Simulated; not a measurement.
# Charge trapping in a frame of liquid ZrO2 from 3073 K (114 atoms)

Does an extra electron or hole in a frame of liquid ZrO2 from 3073 K (114 atoms) stay spread out, or do the atoms trap it?

Main program and level: unnamed code; Kohn-Sham DFT, r2SCAN, PAW (set soft_2), plane waves.

## (1) The starting structure

The cell holds 114 atoms: 76 O and 38 Zr. Its edges and angles: a = 11.827 Å, b = 11.827 Å, c = 11.827 Å, α = 90.0°, β = 90.0°, γ = 90.0°. 114 atoms (76 O, 38 Zr) placed at random at 4.46 g/cm³, melted at 4500 K for 20 ps at fixed volume with the Morse and Coulomb pair potential with partial charges (Pedone, Malavasi, Menziani, Cormack and Segre, J. Phys. Chem. B 110, 11780 (2006)). Snapshot at the end of a hold of 20 ps at 3073 K and zero pressure.

What the set-up can't give: The network of bonds at the start is that of the classical potential that made the cell, and needn't be the one that DFT or experiment would give. Sampling is at Γ alone, for a cell whose shortest periodic width is 12 Å. The liquid is relaxed first, so the results are those of a frozen frame at zero temperature.

## (2) Single point at the start

The forces at the start show how far the geometry lies from a minimum of this functional.

Input file input.yaml:

```yaml
crystal:
  lattice:
    - [11.82667, 0.0, 0.0]
    - [0.0, 11.82667, 0.0]
    - [0.0, 0.0, 11.82667]
  atoms:
    - { symbol: O, position: [0.65669, 0.71732, 0.31749] }
    - { symbol: O, position: [0.59834, 0.91215, 0.86089] }
    - { symbol: O, position: [0.15424, 0.29118, 0.00966] }
    - { symbol: O, position: [0.34399, 0.56905, 0.07427] }
    - { symbol: O, position: [0.20679, 0.19438, 0.61165] }
    - { symbol: O, position: [0.51607, 0.72699, 0.12406] }
    - { symbol: O, position: [0.72546, 0.31376, 0.85559] }
    - { symbol: O, position: [0.84815, 0.78864, 0.38826] }
    - { symbol: O, position: [0.98525, 0.72237, 0.97838] }
    - { symbol: O, position: [0.77752, 0.51637, 0.58369] }
    - { symbol: O, position: [0.57323, 0.58517, 0.74157] }
    - { symbol: O, position: [0.40218, 0.05889, 0.95573] }
    - { symbol: O, position: [0.63198, 0.08068, 0.01516] }
    - { symbol: O, position: [0.95525, 0.06929, 0.22906] }
    - { symbol: O, position: [0.06429, 0.02432, 0.67324] }
    - { symbol: O, position: [0.63432, 0.92379, 0.21548] }
    - { symbol: O, position: [0.72482, 0.78741, 0.0735] }
    - { symbol: O, position: [0.62054, 0.75571, 0.58615] }
    - { symbol: O, position: [0.4103, 0.29882, 0.05586] }
    - { symbol: O, position: [0.33047, 0.62603, 0.73635] }
    - { symbol: O, position: [0.06654, 0.39847, 0.63803] }
    - { symbol: O, position: [0.48056, 0.85101, 0.69825] }
    - { symbol: O, position: [0.50208, 0.94874, 0.38151] }
    - { symbol: O, position: [0.14209, 0.52996, 0.41576] }
    - { symbol: O, position: [0.97058, 0.27761, 0.21076] }
    - { symbol: O, position: [0.29276, 0.27399, 0.39517] }
    - { symbol: O, position: [0.17281, 0.11906, 0.19319] }
    - { symbol: O, position: [0.14128, 0.05121, 0.97248] }
    - { symbol: O, position: [0.06508, 0.22086, 0.79462] }
    - { symbol: O, position: [0.09536, 0.08144, 0.42125] }
    - { symbol: O, position: [0.55956, 0.43733, 0.22788] }
    - { symbol: O, position: [0.34899, 0.14603, 0.77925] }
    - { symbol: O, position: [0.65476, 0.03937, 0.48292] }
    - { symbol: O, position: [0.3235, 0.96337, 0.53633] }
    - { symbol: O, position: [0.58021, 0.70511, 0.91574] }
    - { symbol: O, position: [0.26646, 0.38508, 0.22269] }
    - { symbol: O, position: [0.25614, 0.46619, 0.8893] }
    - { symbol: O, position: [0.97313, 0.88022, 0.16729] }
    - { symbol: O, position: [0.6965, 0.9475, 0.66787] }
    - { symbol: O, position: [0.52261, 0.27445, 0.39742] }
    - { symbol: O, position: [0.95868, 0.45861, 0.35039] }
    - { symbol: O, position: [0.89088, 0.66447, 0.2446] }
    - { symbol: O, position: [0.44808, 0.14339, 0.23009] }
    - { symbol: O, position: [0.52645, 0.52936, 0.49667] }
    - { symbol: O, position: [0.32339, 0.43922, 0.59154] }
    - { symbol: O, position: [0.46467, 0.08978, 0.60099] }
    - { symbol: O, position: [0.89045, 0.29859, 0.69039] }
    - { symbol: O, position: [0.4263, 0.89489, 0.11446] }
    - { symbol: O, position: [0.9652, 0.62476, 0.51465] }
    - { symbol: O, position: [0.85751, 0.77216, 0.64504] }
    - { symbol: O, position: [0.30807, 0.73536, 0.26594] }
    - { symbol: O, position: [0.58588, 0.28088, 0.61332] }
    - { symbol: O, position: [0.32828, 0.71642, 0.91625] }
    - { symbol: O, position: [0.78359, 0.30927, 0.48027] }
    - { symbol: O, position: [0.7382, 0.18354, 0.31558] }
    - { symbol: O, position: [0.76105, 0.53452, 0.04867] }
    - { symbol: O, position: [0.25309, 0.73496, 0.56982] }
    - { symbol: O, position: [0.91331, 0.2736, 0.96746] }
    - { symbol: O, position: [0.42982, 0.3705, 0.7996] }
    - { symbol: O, position: [0.10569, 0.82881, 0.82109] }
    - { symbol: O, position: [0.82673, 0.09799, 0.7704] }
    - { symbol: O, position: [0.90112, 0.88173, 0.85926] }
    - { symbol: O, position: [0.53152, 0.47454, 0.94628] }
    - { symbol: O, position: [0.08258, 0.49361, 0.09839] }
    - { symbol: O, position: [0.75948, 0.6483, 0.78989] }
    - { symbol: O, position: [0.42668, 0.75344, 0.43825] }
    - { symbol: O, position: [0.02105, 0.29717, 0.4511] }
    - { symbol: O, position: [0.87776, 0.07985, 0.56388] }
    - { symbol: O, position: [0.89175, 0.05147, 0.0124] }
    - { symbol: O, position: [0.08643, 0.80742, 0.37196] }
    - { symbol: O, position: [0.8963, 0.52305, 0.88732] }
    - { symbol: O, position: [0.07302, 0.62802, 0.71016] }
    - { symbol: O, position: [0.27041, 0.99984, 0.31906] }
    - { symbol: O, position: [0.30062, 0.93598, 0.80245] }
    - { symbol: O, position: [0.17617, 0.90247, 0.08888] }
    - { symbol: O, position: [0.59078, 0.1331, 0.79623] }
    - { symbol: Zr, position: [0.81506, 0.83635, 0.22569] }
    - { symbol: Zr, position: [0.46549, 0.00178, 0.79981] }
    [... 30 atom lines left out ...]
    - { symbol: Zr, position: [0.64553, 0.77121, 0.75946] }
    - { symbol: Zr, position: [0.01946, 0.17339, 0.07065] }
    - { symbol: Zr, position: [0.30472, 0.04462, 0.10792] }
    - { symbol: Zr, position: [0.78103, 0.1714, 0.93831] }
    - { symbol: Zr, position: [0.26272, 0.10984, 0.46883] }
    - { symbol: Zr, position: [0.12688, 0.37847, 0.33827] }
kpoints:
  mp_grid: { grid: [1, 1, 1] }
hamiltonian:
  xc: r2scan
scf:
  occupations: { method: fermi_dirac, width: 0.265 }
output:
  forces: true
```

The run is started by

```console
$ dft run input.yaml --threads 4 --pin off --max-ram 15872MiB --backend cpu --events-out ev --progress --plain --runs-dir out
```

Numbers of over 12 decimals in the logs are rounded to 6 here.

What it wrote:

```text
band count auto-derived: 609 (N_el = 912.0; filled up to band 456; 570 by the electrons, moments and atoms)
[...]
Pseudopotentials: kind: paw
Pseudopotential: O, paw, valence charge 6, recommended cutoff 500 eV (meta_gga), O.paw
Pseudopotential: Zr, paw, valence charge 12, recommended cutoff 500 eV (meta_gga), Zr.paw
[... 6 lines on functional and potentials left out ...]
Crystal: 114 atoms, lattice volume = 1654.198 Å³
Basis set: ecut = 500 eV, 41923 PW (Γ), exchange–correlation on 360×360×360 points (64 copies of the dense FFT grid, shifted against one another)
Bands: 609, of which v1, the nominal top of the filled ones, is band 456 counted from 1 (455 counted from 0)
Symmetry: 1 space group operations
Space group: P1 (ITA 1), of the structure as read, at distance tolerance 1.2e-4 Å
k-points: 1
[... 7 lines on functional and potentials left out ...]
Initial density: superposition of atomic densities (neutral atoms: chi_scale 0, normalization atom), corrected by the library's trained network
Initial wavefunctions: pseudopotential atomic-orbital guess
[...]
SCF iter   1: F=—  HF=-202782.190184 eV  |F-HF|=—  |Δ(HF+E_count)|=         —  Δρ=1.67e-2  dr2=6.58e0  dr2_τ=6.23e0  ethr=1.77e-3  ⟨swp⟩=5.0  Hψ=2134  notcnv=0
preconditioner: auto → Resta (q_TF=auto, 2.471 Å⁻¹)  ε∞=4.8  [insulator: Δε(μ)=2.310 eV  Ē_g=11.505 eV  σ=0.265 eV  W_gap=0.97  n_scr=436 (ndim 8)  ℏωp=22.5 eV  f_vac=0.092  D(μ)=0.74/eV (n_scr^D=0)  ε∞_Penn≈4.8]
[...]
SCF iter  12: F=—  HF=-202783.217266 eV  |F-HF|=—  |Δ(HF+E_count)|=   4.27e-8  Δρ=2.38e-6  dr2=1.05e-7  dr2_τ=9.66e-9  ethr=1.01e-10  ⟨swp⟩=2.0  Hψ=858  notcnv=0
SCF iter  13: F=-202783.217266 eV  HF=-202783.217266 eV  |F-HF|=3.65e-8  |Δ(HF+E_count)|=   8.02e-8  Δρ=1.89e-6  dr2=6.01e-8  dr2_τ=6.95e-9  ethr=1.10e-11  ⟨swp⟩=4.0  Hψ=1568  notcnv=0
SCF 1 converged in 13 iterations: F = -202783.217266 eV  dr2 = 6.01e-8
[...]
SCF converged after 13 iterations
Free energy (F): -202783.217266 eV
Harris-Foulkes:  -202783.217266 eV  (|F-HF|=3.65e-8)
Internal energy: -202782.569281 eV  (E = F + TS)
E sigma→0 (E₀):  -202782.893273 eV
Entropy (-TS):   -0.647985 eV (-5.684 meV/atom)
Fermi energy:    9.176175 eV
--- Per-component energies (eV) ---
[...]
Σ components = -202783.217266   (vs F -202783.217266, Δ=0.00e0)
--- Forces (eV/Å), atoms counted from 1 ---
  atom   1  O     -1.40691204     0.45776790     0.59595827
  atom   2  O     -0.06591894    -0.26572736     1.10202750
  atom   3  O     -1.99969104    -1.19635062     0.66894744
  atom   4  O      2.05948757     0.91548524     0.17891123
[...]
atom 114  Zr     1.81082261    -0.40994068    -2.66661934
  max |Σ_I F_I| component: 9.97e-5 eV/Å
```

Wall time 1.8 min (4 threads of Arm Neoverse V1, shared host); peak memory 5.3 GiB.

Reading the cycles: dr2 is the Hartree energy of the density residual (eV), the measure of convergence; HF is the Harris–Foulkes estimate of the energy, which meets the free energy F at convergence.

The r.m.s. force at the start is 1.5 eV/Å.

## (3) Relaxation

With the cell held, the atoms are moved downhill towards a nearby minimum.

Input file input.yaml:

```yaml
crystal:
  lattice:
    - [11.82667, 0.0, 0.0]
    - [0.0, 11.82667, 0.0]
    - [0.0, 0.0, 11.82667]
  atoms:
    [... the 114 atom lines of step 2 ...]
kpoints:
  mp_grid: { grid: [1, 1, 1] }
hamiltonian:
  xc: r2scan
scf:
  occupations: { method: fermi_dirac, width: 0.265 }
output:
  forces: true
relax:
  f_tol: 0.06
  max_steps: 150
```

What it wrote:

```text
[...]
Crystal: 114 atoms, lattice volume = 1654.198 Å³
Basis set: ecut = 500 eV, 41923 PW (Γ), exchange–correlation on 360×360×360 points (64 copies of the dense FFT grid, shifted against one another)
Bands: 609, of which v1, the nominal top of the filled ones, is band 456 counted from 1 (455 counted from 0)
Symmetry: 1 space group operations
[...]
k-points: 1
[...]
SCF iter   1: F=—  HF=-202782.190184 eV  |F-HF|=—  |Δ(HF+E_count)|=         —  Δρ=1.67e-2  dr2=6.58e0  dr2_τ=6.23e0  ethr=1.77e-3  ⟨swp⟩=5.0  Hψ=2134  notcnv=0
[...]
SCF iter   7: F=—  HF=-202783.217240 eV  |F-HF|=—  |Δ(HF+E_count)|=   1.18e-6  Δρ=8.98e-5  dr2=1.87e-4  dr2_τ=1.45e-5  ethr=1.48e-7  ⟨swp⟩=2.0  Hψ=845  notcnv=0
SCF iter   8: F=-202783.217239 eV  HF=-202783.217264 eV  |F-HF|=2.47e-5  |Δ(HF+E_count)|=   2.41e-5  Δρ=5.24e-5  dr2=4.96e-5  dr2_τ=5.41e-6  ethr=9.87e-9  ⟨swp⟩=2.0  Hψ=1917  notcnv=0
SCF 1 converged in 8 iterations: F = -202783.217239 eV  dr2 = 4.96e-5
[...]
relax step   1: F+E_penalty+E_count = -202783.21723928 eV  Δ(F+E_penalty+E_count) = +0.000e0 eV  max|allowed force component| = 6.355e0 eV/Å  Δτ_max = 0.0000 Å  (8 SCF iters, dr2 threshold 9.00e-5 eV, accepted)
[...]
relax step   2: F+E_penalty+E_count = -202800.79111435 eV  Δ(F+E_penalty+E_count) = -1.757e1 eV  max|allowed force component| = 2.468e0 eV/Å  Δτ_max = 0.1932 Å  (8 SCF iters, dr2 threshold 1.00e-4 eV, accepted)
[...]
relax step   3: F+E_penalty+E_count = -202808.08967886 eV  Δ(F+E_penalty+E_count) = -7.299e0 eV  max|allowed force component| = 1.333e0 eV/Å  Δτ_max = 0.1996 Å  (8 SCF iters, dr2 threshold 1.00e-4 eV, accepted)
relax step   4: F+E_penalty+E_count = -202812.18085536 eV  Δ(F+E_penalty+E_count) = -4.091e0 eV  max|allowed force component| = 1.045e0 eV/Å  Δτ_max = 0.2000 Å  (7 SCF iters, dr2 threshold 1.00e-4 eV, accepted)
relax step   5: F+E_penalty+E_count = -202815.27382535 eV  Δ(F+E_penalty+E_count) = -3.093e0 eV  max|allowed force component| = 9.034e-1 eV/Å  Δτ_max = 0.1950 Å  (7 SCF iters, dr2 threshold 1.00e-4 eV, accepted)
relax step   6: F+E_penalty+E_count = -202816.71364004 eV  Δ(F+E_penalty+E_count) = -1.440e0 eV  max|allowed force component| = 6.484e-1 eV/Å  Δτ_max = 0.1928 Å  (7 SCF iters, dr2 threshold 1.00e-4 eV, accepted)
relax step   7: F+E_penalty+E_count = -202817.68773931 eV  Δ(F+E_penalty+E_count) = -9.741e-1 eV  max|allowed force component| = 5.480e-1 eV/Å  Δτ_max = 0.2000 Å  (7 SCF iters, dr2 threshold 1.00e-4 eV, accepted)
relax step   8: F+E_penalty+E_count = -202818.47001266 eV  Δ(F+E_penalty+E_count) = -7.823e-1 eV  max|allowed force component| = 3.369e-1 eV/Å  Δτ_max = 0.1975 Å  (7 SCF iters, dr2 threshold 1.00e-4 eV, accepted)
relax step   9: F+E_penalty+E_count = -202818.91583617 eV  Δ(F+E_penalty+E_count) = -4.458e-1 eV  max|allowed force component| = 5.738e-1 eV/Å  Δτ_max = 0.1955 Å  (7 SCF iters, dr2 threshold 4.29e-5 eV, accepted)
relax step  10: F+E_penalty+E_count = -202819.37469511 eV  Δ(F+E_penalty+E_count) = -4.589e-1 eV  max|allowed force component| = 5.315e-1 eV/Å  Δτ_max = 0.2000 Å  (7 SCF iters, dr2 threshold 1.00e-4 eV, accepted)
relax step  11: F+E_penalty+E_count = -202819.78427882 eV  Δ(F+E_penalty+E_count) = -4.096e-1 eV  max|allowed force component| = 3.492e-1 eV/Å  Δτ_max = 0.1946 Å  (7 SCF iters, dr2 threshold 1.00e-4 eV, accepted)
relax step  12: F+E_penalty+E_count = -202820.15993090 eV  Δ(F+E_penalty+E_count) = -3.757e-1 eV  max|allowed force component| = 4.179e-1 eV/Å  Δτ_max = 0.2000 Å  (7 SCF iters, dr2 threshold 5.26e-5 eV, accepted)
relax step  13: F+E_penalty+E_count = -202820.53259433 eV  Δ(F+E_penalty+E_count) = -3.727e-1 eV  max|allowed force component| = 3.080e-1 eV/Å  Δτ_max = 0.1903 Å  (7 SCF iters, dr2 threshold 7.54e-5 eV, accepted)
relax step  14: F+E_penalty+E_count = -202820.82008535 eV  Δ(F+E_penalty+E_count) = -2.875e-1 eV  max|allowed force component| = 1.818e-1 eV/Å  Δτ_max = 0.2000 Å  (7 SCF iters, dr2 threshold 5.15e-5 eV, accepted)
relax step  15: F+E_penalty+E_count = -202820.93172276 eV  Δ(F+E_penalty+E_count) = -1.116e-1 eV  max|allowed force component| = 3.950e-1 eV/Å  Δτ_max = 0.1953 Å  (7 SCF iters, dr2 threshold 1.15e-5 eV, accepted)
relax step  16: F+E_penalty+E_count = -202821.06098871 eV  Δ(F+E_penalty+E_count) = -1.293e-1 eV  max|allowed force component| = 1.491e-1 eV/Å  Δτ_max = 0.2000 Å  (7 SCF iters, dr2 threshold 5.44e-5 eV, accepted)
relax step  17: F+E_penalty+E_count = -202821.12805968 eV  Δ(F+E_penalty+E_count) = -6.707e-2 eV  max|allowed force component| = 1.196e-1 eV/Å  Δτ_max = 0.2000 Å  (10 SCF iters, accepted)
relax step  18: F+E_penalty+E_count = -202821.13968037 eV  Δ(F+E_penalty+E_count) = -1.162e-2 eV  max|allowed force component| = 1.679e-1 eV/Å  Δτ_max = 0.1961 Å  (10 SCF iters, accepted)
relax step  19: F+E_penalty+E_count = -202821.16652572 eV  Δ(F+E_penalty+E_count) = -2.685e-2 eV  max|allowed force component| = 2.543e-1 eV/Å  Δτ_max = 0.2000 Å  (8 SCF iters, dr2 threshold 1.82e-5 eV, accepted)
relax step  20: F+E_penalty+E_count = -202821.21697229 eV  Δ(F+E_penalty+E_count) = -5.045e-2 eV  max|allowed force component| = 1.460e-1 eV/Å  Δτ_max = 0.2000 Å  (7 SCF iters, dr2 threshold 6.47e-5 eV, accepted)
relax step  21: F+E_penalty+E_count = -202821.19766685 eV  Δ(F+E_penalty+E_count) = +1.931e-2 eV  max|allowed force component| = 1.358e-1 eV/Å  Δτ_max = 0.2000 Å  (8 SCF iters, dr2 threshold 7.02e-6 eV, rejected (line search))
relax step  22: F+E_penalty+E_count = -202821.23811751 eV  Δ(F+E_penalty+E_count) = -2.115e-2 eV  max|allowed force component| = 1.133e-1 eV/Å  Δτ_max = 0.0975 Å  (10 SCF iters, accepted)
relax step  23: F+E_penalty+E_count = -202821.24538962 eV  Δ(F+E_penalty+E_count) = -7.272e-3 eV  max|allowed force component| = 9.575e-2 eV/Å  Δτ_max = 0.0544 Å  (7 SCF iters, dr2 threshold 4.23e-6 eV, accepted)
relax step  24: F+E_penalty+E_count = -202821.23403616 eV  Δ(F+E_penalty+E_count) = +1.135e-2 eV  max|allowed force component| = 1.162e-1 eV/Å  Δτ_max = 0.1500 Å  (7 SCF iters, dr2 threshold 5.52e-6 eV, rejected (line search))
[...]
relax step  25: F+E_penalty+E_count = -202821.24784469 eV  Δ(F+E_penalty+E_count) = -2.455e-3 eV  max|allowed force component| = 3.040e-2 eV/Å  Δτ_max = 0.0397 Å  (9 SCF iters, accepted)
[...]
SCF iter   2: F=-202821.247845 eV  HF=-202821.247845 eV  |F-HF|=4.57e-9  |Δ(HF+E_count)|=  6.98e-10  Δρ=7.74e-7  dr2=1.15e-8  dr2_τ=2.93e-9  ethr=7.03e-12  ⟨swp⟩=4.0  Hψ=1374  notcnv=0
SCF 26 converged in 2 iterations: F = -202821.247845 eV  dr2 = 1.15e-8
SCF converged after 2 iterations
Free energy (F): -202821.247845 eV
[...]
Internal energy: -202821.197786 eV  (E = F + TS)
E sigma→0 (E₀):  -202821.222815 eV
Entropy (-TS):   -0.050059 eV (-0.439 meV/atom)
Fermi energy:    9.095669 eV
[...]
Σ components = -202821.247845   (vs F -202821.247845, Δ=0.00e0)
--- Forces (eV/Å), atoms counted from 1 ---
  atom   1  O      0.00121009     0.00291010     0.00058424
  atom   2  O     -0.00381364     0.00197450    -0.00236429
  atom   3  O      0.01322774     0.00461650    -0.00649443
  atom   4  O      0.00070777     0.00003448    -0.00001797
[...]
atom 114  Zr    -0.01537901     0.02010173     0.02057967
  max |Σ_I F_I| component: 9.77e-5 eV/Å
--- Relaxed structure (25 steps of the walk, 23 accepted, 0 SCFs on fresh bases) ---
  F+E_penalty+E_count = -202821.24784469 eV   max|allowed force component| = 3.040e-2 eV/Å
  atoms:
    - { symbol: O, position: [0.671872, 0.695395, 0.383732] }
    - { symbol: O, position: [0.581813, 0.915039, 0.891333] }
    - { symbol: O, position: [0.154009, 0.284250, 0.00840022] }
    - { symbol: O, position: [0.393233, 0.568383, 0.063095] }
[...]
- { symbol: Zr, position: [0.126805, 0.383279, 0.347750] }
```

The job ended after 30 min (4 threads; peak memory 5.3 GiB; 2 h of CPU time).

The relaxation converged after 25 steps, 38.0 eV below its start, with a largest force component of 0.030 eV/Å.

[end of part 1 of 4]

[Logs are printed without paths, hosts, clocks, repeated set-up lines and the standing remarks that a program may print on its own settings, such as how far it seeks lower states.]

[Hosts, paths, dates, database ids (printed as entryN), source tags and the programs' standing remarks are cut or masked in the printed files.]
